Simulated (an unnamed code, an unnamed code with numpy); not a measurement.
**Strain and the band edges of MoS2**

What does a small strain do to the gap and valleys of MoS2? The cell was relaxed beforehand at this level; its volume lies 0.3 % over that of the starting entry.

Calculated with the unnamed code; DFT PBEsol, scalar-relativistic, plane waves, PAW; PAW set soft_1.

Report form: the programs' logs are mostly left out.

The database entry behind the starting cell differs from later determinations by our own check (about 0.3 % long), so it need not match the best structure at ambient conditions.

**1. Set-up**

The structure is hexagonal, space group P6_3/mmc (No. 194). Conventional cell: a = 3.142 Å, b = 3.142 Å, c = 12.581 Å, α = 90.00°, β = 90.00°, γ = 120.00°. Nearest to Mo lie 6 S at 2.39 Å. Nearest to S lie 3 Mo at 2.39 Å. Farther neighbours and most contacts between anions are not listed.

**2. Tighter thresholds**

The runs that follow take small differences, which need a base closer to rest than an ordinary relaxation gives.

input.yaml

```yaml
crystal:
  lattice:
    - [3.1415003403, 0.0, 0.0]
    - [-1.5707501701, 2.7206191007, 0.0]
    - [0.0, 0.0, 12.5814054223]
  atoms:
    - { symbol: Mo, position: [0.3333333333, 0.6666666667, 0.25] }
    - { symbol: Mo, position: [0.6666666667, 0.3333333333, 0.75] }
    - { symbol: S, position: [0.3333333333, 0.6666666667, 0.6260787885] }
    - { symbol: S, position: [0.6666666667, 0.3333333333, 0.1260787885] }
    - { symbol: S, position: [0.3333333333, 0.6666666667, 0.8739212115] }
    - { symbol: S, position: [0.6666666667, 0.3333333333, 0.3739212115] }
kpoints:
  mp_grid: { grid: [9, 9, 2] }
hamiltonian:
  xc: pbesol
  pseudopotentials: { kind: paw, paw: { folder: soft_1 }, xc_functional: pbe }
scf:
  occupations: { method: fixed }
output:
  forces: true
  stress: true
  eigenvalues: true
relax:
  adjacent_minimum: "off"
  f_tol: 0.001
  max_steps: 60
  cell: { stress_tol: 0.01 }
```

Command:

```bash
$ dft run input.yaml --threads 4 --pin off --max-ram 16384MiB --backend cpu --events-out ev --progress --plain --runs-dir out
```

Run time: 3.3 s. Hardware: 4 threads of Arm Neoverse V1, shared host; peak memory 0.44 GiB.

Little changed from the start: no atom moved by 0.005 Å and no cell edge by 0.1 %.

Numbers from this step:

```yaml
free_energy: -13340.4049 eV
pressure: 8.48e-4 GPa
energy_per_atom: -2223.4008 eV
volume_per_atom: 17.92 Å³/atom
vbm_k: 0, 0, 0
cbm_k: 0.1111, 0.2222, 0
gap_on_the_ground_state_mesh: 1.061 eV
direct_gap_on_the_ground_state_mesh: 1.740 eV
```

**3. Effective masses**

Central differences along 13 directions give the curvature at each extremum. Two step lengths are used, which the caption names.

input.yaml, the sections that differ from step 2:

```yaml
scf:
  occupations: { method: gaussian, width: 0.01 }
  n_extra_bands: 12
output:
  eigenvalues: true
  eigenstates:
    kpoints:
      - [0.177422603, 0.177422603, 0.0]
      - [0.181422486, 0.175422662, 0.0]
      - [0.177422603, 0.180886603, 0.0]
      - [0.177422603, 0.177422603, 0.016019143]
      - [0.180250947, 0.178457849, 0.0]
      - [0.180250947, 0.173559014, 0.0]
      - [0.180250947, 0.176008431, 0.011327245]
      - [0.180250947, 0.176008431, -0.011327245]
      [... 204 more points cut here ...]
checkpoint:
  read: start.run
  write: ck
  compress: false
  write_wavefunctions: false
  write_every: 100000
# crystal, kpoints, hamiltonian: as in step 2
# relax: removed
```

It took 9.2 s on 4 threads; peak memory 0.62 GiB.

Numbers from this step:

* gap: 0.9691 eV
* least direct gap at the extrema: 1.740 eV

Principal masses from central differences at 0.008 and 0.03 1/Å; none where several bands meet, where no mass tensor could be fitted or where the gap at the point is too small for a parabola. Band extrema:

```csv
band,point,k1,k2,k3,valleys in the zone,degeneracy,E - E_VBM (eV),direct gap there (eV),m1 (m_e),m2 (m_e),m3 (m_e),DOS mass of one valley (m_e),conductivity mass (m_e),non-parabolicity (1/eV)
conduction,Γ-K 0.53,0.1774,0.1774,0,6,1,0.9691,2.384,0.543,0.545,0.748,0.605,0.598,-
conduction,K,0.3333,0.3333,0,2,2,1.207,1.74,-,-,-,-,-,-
valence,Γ,0,0,0,1,1,0,2.279,0.836,0.836,0.842,0.838,0.838,-
valence,K,0.3333,0.3333,0,2,1,-0.5334,1.74,0.559,0.559,2.23,0.886,0.745,-
```

The refined gap is 0.969 eV, 92 meV under the value on the ground-state mesh, which misses an extremum.

**4. Strained cell: uniform, +0.5 %**

Uniform scaling of the cell gives the volume potentials and the stiffness against it.

The cell differs from the one that the last finished run ended in (a 3.142 → 3.157 Å, b 3.142 → 3.157 Å, c 12.581 → 12.644 Å).

input.yaml

```yaml
crystal:
  lattice:
    - [3.157207842, 0.0, 0.0]
    - [-1.578603921, 2.7342221962, 0.0]
    - [0.0, 0.0, 12.6443124494]
  atoms:
    - { symbol: Mo, position: [0.3333333333, 0.6666666667, 0.25] }
    - { symbol: Mo, position: [0.6666666667, 0.3333333333, 0.75] }
    - { symbol: S, position: [0.3333333333, 0.6666666667, 0.6260787885] }
    - { symbol: S, position: [0.6666666667, 0.3333333333, 0.1260787885] }
    - { symbol: S, position: [0.3333333333, 0.6666666667, 0.8739212115] }
    - { symbol: S, position: [0.6666666667, 0.3333333333, 0.3739212115] }
kpoints:
  mp_grid: { grid: [6, 6, 2] }
hamiltonian:
  xc: pbesol
  pseudopotentials: { kind: paw, paw: { folder: soft_1 }, xc_functional: pbe }
scf:
  occupations: { method: gaussian, width: 0.01 }
  n_extra_bands: 9
output:
  forces: true
  stress: true
  eigenvalues: true
  eigenstates:
    kpoints:
      - [-0.354845207, 0.177422603, 0.0]
      - [-0.177422603, -0.177422603, 0.0]
      - [-0.177422603, 0.354845207, 0.0]
      - [0.333333333, 0.333333333, 0.0]
      - [0.0, 0.0, 0.0]
  write_potential: true
  volumetric_format: npy
relax:
  adjacent_minimum: "off"
  f_tol: 0.002
  max_steps: 30
```

Elapsed: 3.7 s, on 4 threads; peak memory 0.42 GiB.

Relaxation path:

```csv
step,energy less that of the first step (eV),largest force component (eV/Å)
1,0.0000,0.2437
2,-0.0051,0.1085
3,-0.0063,0.0004
4,-0.0063,0.0003
```

The run keeps the 24 symmetry operations that it works with, so distortions that break them were not tested.

The atoms that moved most (Å):

```csv
atom,dx,dy,dz,length
S6,0.000,0.000,-0.013,0.013
S5,0.000,0.000,-0.013,0.013
S4,0.000,0.000,0.013,0.013
S3,0.000,0.000,0.013,0.013
```

The relaxed structure:

```
Mo S
1.0
     3.15721    0.00000    0.00000
    -1.57860    2.73422    0.00000
     0.00000    0.00000   12.64431
Mo S
2 4
Cartesian
  0.0000 1.8228 3.1611
  1.5786 0.9114 9.4832
  0.0000 1.8228 7.9291
  1.5786 0.9114 1.6070
  0.0000 1.8228 11.0374
  1.5786 0.9114 4.7152
```

A gap read on the k-mesh alone can miss the band edges.

From the run's Fermi level; bands 1 to 26 are filled. Levels at the listed points:

```csv
k1,k2,k3,band 24 (eV),band 25 (eV),band 26 (eV),band 27 (eV),band 28 (eV),band 29 (eV)
-0.3548,0.1774,0,-2.076,-1.934,-1.928,0.4886,1.196,1.372
-0.1774,-0.1774,0,-2.076,-1.934,-1.928,0.4886,1.196,1.372
-0.1774,0.3548,0,-2.076,-1.934,-1.928,0.4886,1.196,1.372
0.3333,0.3333,0,-3.168,-1.193,-1.063,0.6224,0.6224,1.51
0,0,0,-1.827,-1.575,-0.4997,1.724,1.724,1.741
```

The pressure is -0.98 GPa.

**5. Strained cell: uniform, -0.5 %**

The same strain reversed: the difference of the two runs gives the linear term.

The cell differs from the one that the last finished run ended in (a 3.157 → 3.126 Å, b 3.157 → 3.126 Å, c 12.644 → 12.518 Å).

input.yaml: that of step 4 with these lines changed.

```diff
@@ -2,5 +2,5 @@
   lattice:
-    - [3.157207842, 0.0, 0.0]
-    - [-1.578603921, 2.7342221962, 0.0]
-    - [0.0, 0.0, 12.6443124494]
+    - [3.1257928386, 0.0, 0.0]
+    - [-1.5628964193, 2.7070160052, 0.0]
+    - [0.0, 0.0, 12.5184983952]
   atoms:
```

Run time: 3.7 s. Hardware: 4 threads; peak memory 0.42 GiB; 13 s of CPU time.

Relaxation path:

```csv
step,energy less that of the first step (eV),largest force component (eV/Å)
1,0.0000,0.2635
2,-0.0060,0.0932
3,-0.0069,0.0002
4,-0.0069,0.0002
```

Forces are held to the 24 operations that the run works with; a distortion that breaks them can't arise in this run.

The atoms that moved most (Å):

```csv
atom,dx,dy,dz,length
S3,0.000,0.000,-0.013,0.013
S5,0.000,0.000,0.013,0.013
S4,0.000,0.000,-0.013,0.013
S6,0.000,0.000,0.013,0.013
```

The relaxed structure:

```xyz
6
Lattice="3.1258 0.0000 0.0000 -1.5629 2.7070 0.0000 0.0000 0.0000 12.5185" Properties=species:S:1:pos:R:3 pbc="T T T"
Mo    0.0000    1.8047    3.1296
Mo    1.5629    0.9023    9.3889
S     0.0000    1.8047    7.8244
S     1.5629    0.9023    1.5652
S     0.0000    1.8047   10.9533
S     1.5629    0.9023    4.6941
```

From the run's Fermi level; bands 1 to 26 are filled. Levels at the listed points:

```csv
k1,k2,k3,band 24 (eV),band 25 (eV),band 26 (eV),band 27 (eV),band 28 (eV),band 29 (eV)
-0.3548,0.1774,0,-2.057,-1.887,-1.872,0.4678,1.286,1.495
-0.1774,-0.1774,0,-2.057,-1.887,-1.872,0.4678,1.286,1.495
-0.1774,0.3548,0,-2.057,-1.887,-1.872,0.4678,1.286,1.495
0.3333,0.3333,0,-3.168,-1.138,-0.9815,0.8121,0.8121,1.446
0,0,0,-1.776,-1.675,-0.4823,1.854,1.854,1.876
```

The pressure is 1.00 GPa.

**6. Strained cell: along x, +0.5 %**

A stretch along x gives the potentials and stresses for that axis.

The cell differs from the one that the last finished run ended in (a 3.126 → 3.157 Å, b 3.126 → 3.145 Å, c 12.518 → 12.581 Å).

input.yaml: that of step 5 with these lines changed.

```diff
@@ -2,5 +2,5 @@
   lattice:
-    - [3.1257928386, 0.0, 0.0]
-    - [-1.5628964193, 2.7070160052, 0.0]
-    - [0.0, 0.0, 12.5184983952]
+    - [3.157207842, 0.0, 0.0]
+    - [-1.578603921, 2.7206191007, 0.0]
+    - [0.0, 0.0, 12.5814054223]
   atoms:
```

Run time: 5.8 s. Hardware: 4 threads; peak memory 0.45 GiB; 22 s of CPU time.

No atom moved by 0.005 Å in the relaxation.

From the run's Fermi level; bands 1 to 26 are filled. Levels at the listed points:

```csv
k1,k2,k3,band 24 (eV),band 25 (eV),band 26 (eV),band 27 (eV),band 28 (eV),band 29 (eV)
-0.3548,0.1774,0,-2.08,-1.909,-1.909,0.4795,1.222,1.382
-0.1774,-0.1774,0,-2.071,-1.93,-1.926,0.4763,1.22,1.407
-0.1774,0.3548,0,-2.071,-1.93,-1.926,0.4763,1.22,1.407
0.3333,0.3333,0,-3.162,-1.183,-1.044,0.6662,0.6665,1.483
0,0,0,-1.798,-1.605,-0.4885,1.738,1.757,1.767
```

**7. Strained cell: along x, -0.5 %**

The opposite sign, so that central differences cancel the even orders.

The cell differs from the one that the last finished run ended in (a 3.157 → 3.126 Å, b 3.145 → 3.138 Å, γ 120.1 → 119.9°).

input.yaml: that of step 6 with these lines changed.

```diff
@@ -2,4 +2,4 @@
   lattice:
-    - [3.157207842, 0.0, 0.0]
-    - [-1.578603921, 2.7206191007, 0.0]
+    - [3.1257928386, 0.0, 0.0]
+    - [-1.5628964193, 2.7206191007, 0.0]
     - [0.0, 0.0, 12.5814054223]
```

Wall time 6 s (4 threads); peak memory 0.45 GiB.

No atom moved by 0.005 Å in the relaxation.

From the run's Fermi level; bands 1 to 26 are filled. Levels at the listed points:

```csv
k1,k2,k3,band 24 (eV),band 25 (eV),band 26 (eV),band 27 (eV),band 28 (eV),band 29 (eV)
-0.3548,0.1774,0,-2.051,-1.905,-1.898,0.4796,1.261,1.486
-0.1774,-0.1774,0,-2.059,-1.887,-1.875,0.483,1.264,1.462
-0.1774,0.3548,0,-2.059,-1.887,-1.875,0.483,1.264,1.462
0.3333,0.3333,0,-3.164,-1.144,-0.9985,0.769,0.7694,1.477
0,0,0,-1.806,-1.642,-0.4931,1.811,1.832,1.841
```

**8. Strained cell: along z, +0.5 %**

A stretch along z gives the potentials and stresses for that axis.

The cell differs from the one that the last finished run ended in (a 3.126 → 3.142 Å, c 12.581 → 12.644 Å; other edges change by under 0.2 %).

input.yaml: that of step 7 with these lines changed.

```diff
@@ -2,5 +2,5 @@
   lattice:
-    - [3.1257928386, 0.0, 0.0]
-    - [-1.5628964193, 2.7206191007, 0.0]
-    - [0.0, 0.0, 12.5814054223]
+    - [3.1415003403, 0.0, 0.0]
+    - [-1.5707501701, 2.7206191007, 0.0]
+    - [0.0, 0.0, 12.6443124494]
   atoms:
```

It took 3.6 s on 4 threads; peak memory 0.42 GiB.

From the run's Fermi level; bands 1 to 26 are filled. Levels at the listed points:

```csv
k1,k2,k3,band 24 (eV),band 25 (eV),band 26 (eV),band 27 (eV),band 28 (eV),band 29 (eV)
-0.3548,0.1774,0,-2.059,-1.902,-1.896,0.493,1.238,1.442
-0.1774,-0.1774,0,-2.059,-1.902,-1.896,0.493,1.238,1.442
-0.1774,0.3548,0,-2.059,-1.902,-1.896,0.493,1.238,1.442
0.3333,0.3333,0,-3.172,-1.154,-1.018,0.7237,0.7237,1.505
0,0,0,-1.836,-1.612,-0.5051,1.796,1.796,1.815
```

The relaxation ends 0.4 meV an atom lower, with a largest force component of 1.0e-4 eV/Å.

**9. Strained cell: along z, -0.5 %**

The cell differs from the one that the last finished run ended in (c 12.644 → 12.518 Å).

input.yaml: that of step 8 with these lines changed.

```diff
@@ -4,3 +4,3 @@
     - [-1.5707501701, 2.7206191007, 0.0]
-    - [0.0, 0.0, 12.6443124494]
+    - [0.0, 0.0, 12.5184983952]
   atoms:
```

The job ended after 3.6 s (4 threads; peak memory 0.42 GiB; 13 s of CPU time).

From the run's Fermi level; bands 1 to 26 are filled. Levels at the listed points:

```csv
k1,k2,k3,band 24 (eV),band 25 (eV),band 26 (eV),band 27 (eV),band 28 (eV),band 29 (eV)
-0.3548,0.1774,0,-2.075,-1.915,-1.913,0.4642,1.244,1.424
-0.1774,-0.1774,0,-2.075,-1.915,-1.913,0.4642,1.244,1.424
-0.1774,0.3548,0,-2.075,-1.915,-1.913,0.4642,1.244,1.424
0.3333,0.3333,0,-3.166,-1.176,-1.026,0.7093,0.7093,1.453
0,0,0,-1.768,-1.636,-0.4775,1.78,1.78,1.801
```

The relaxation ends 0.4 meV an atom lower, with a largest force component of 6.6e-5 eV/Å.

**10. Deformation potentials**

Levels of different cells share no zero. Differences between bands need none; single edges are taken against the potential at the nuclei and a deep semicore band.

This step: DFT PBEsol, scalar-relativistic, plane waves, PAW; PAW set soft_1 (unnamed code with numpy post-processing).

Numbers from this step:

```
modulus for uniform scaling (Voigt)     : 66.3 GPa
conduction volume potential             : 3.644 eV, from the deepest semicore band
valence volume potential                : 2.369 eV, from the deepest semicore band
longitudinal constants                  : 225.6, 225.6, 20.9 GPa, along x, y and z of the run's Cartesian frame, ions relaxed
effective acoustic potentials           : 3.5, 4.86 eV, electrons and holes, as the scattering model takes them: the volume part, with a shear part where a uniaxial potential or b and d were obtained; below cubic symmetry the r.m.s. over the strain directions that were run, each counted once
bulk modulus                            : 19.1 GPa
volume deformation potential of the gap : 1.274 eV, dE_gap/dlnV
pressure coefficient of the gap         : -257.6 meV/GPa
```

Central differences at +-0.005; hydro per unit volume strain; mean over a degenerate set; potential at the nuclei: smooth potential under a Gaussian of 0.2 Å, mean over atoms; neither reference gives absolute potentials. Deformation, by row:

```csv
strain,band,point,kx (Å⁻¹),ky (Å⁻¹),kz (Å⁻¹),"dE/d(strain), from the electrostatic potential at the nuclei (eV)",the same from the deepest semicore band (eV),lowest branch less the mean (eV),highest branch less the mean (eV)
hydro,conduction,Γ-K 0.53,-0.71,0,0,2.962,3.644,-,-
hydro,conduction,K,-1.333,0,0,-4.058,-3.376,0,0
hydro,valence,Γ,0,0,0,1.688,2.369,-,-
xx,conduction,Γ-K 0.53,-0.71,0,0,4.164,5.106,-,-
xx,conduction,Γ-K 0.53,-0.355,-0.615,0,3.513,4.454,-,-
xx,conduction,K,-1.333,0,0,-6.106,-5.164,-0.036,0.036
xx,valence,Γ,0,0,0,4.635,5.577,-,-
zz,conduction,Γ-K 0.53,-0.71,0,0,1.47,1.615,-,-
zz,conduction,K,-1.333,0,0,0.032,0.176,0,0
zz,valence,Γ,0,0,0,-4.166,-4.021,-,-
```

One per cent more volume, by uniform scaling, moves the gap of 0.97 eV by +13 meV.

**11. Outcome**

| Item | Value |
| --- | --- |
| modulus for uniform scaling (Voigt) | 66.3 GPa |
| conduction volume potential | 3.644 eV, from the deepest semicore band |
| valence volume potential | 2.369 eV, from the deepest semicore band |
| longitudinal constants | 225.6, 225.6, 20.9 GPa, along x, y and z of the run's Cartesian frame, ions relaxed |
| effective acoustic potentials | 3.5, 4.86 eV, electrons and holes, as the scattering model takes them: the volume part, with a shear part where a uniaxial potential or b and d were obtained; below cubic symmetry the r.m.s. over the strain directions that were run, each counted once |
| bulk modulus | 19.1 GPa |
| volume deformation potential of the gap | 1.274 eV, dE_gap/dlnV |
| pressure coefficient of the gap | -257.6 meV/GPa |

**Reading.** The gap changes by 1.27 eV per unit of uniform volume strain, and by -258 meV per GPa of hydrostatic pressure. Uniform shrinking of the cell narrows the gap. Pressure strains the axes unevenly, the soft one most, so the pressure coefficient follows from the strain along each axis and is not the volume potential over the bulk modulus. Differences between bands need no reference. Shifts of a single edge depend on the reference, and neither one used here is absolute. The order of the valleys is fragile: by their volume potentials in PBEsol the K valley drops below the Γ–K at 0.53 valley at a volume change of about +3.4 %. Spin–orbit coupling is left out, which can shift and split bands of the heavier elements. The PAW files were made for PBE, whichever functional acts on the valence electrons. If the crystal is layered, the relaxed spacing and all that follows from it lack the dispersion forces that bind the layers. Below cubic symmetry pressure strains the axes unequally, so the pressure coefficient is built from the potentials along the axes and differs from −a/B.

[Launcher and loader lines and one remark on files are left out of these logs.]

[Logs are printed without paths, hosts, clocks, repeated set-up lines and the standing remarks that a program may print on its own settings, such as how far it seeks lower states.]

[Hosts, paths, dates, database ids (printed as entryN), source tags and the programs' standing remarks are cut or masked in the printed files.]
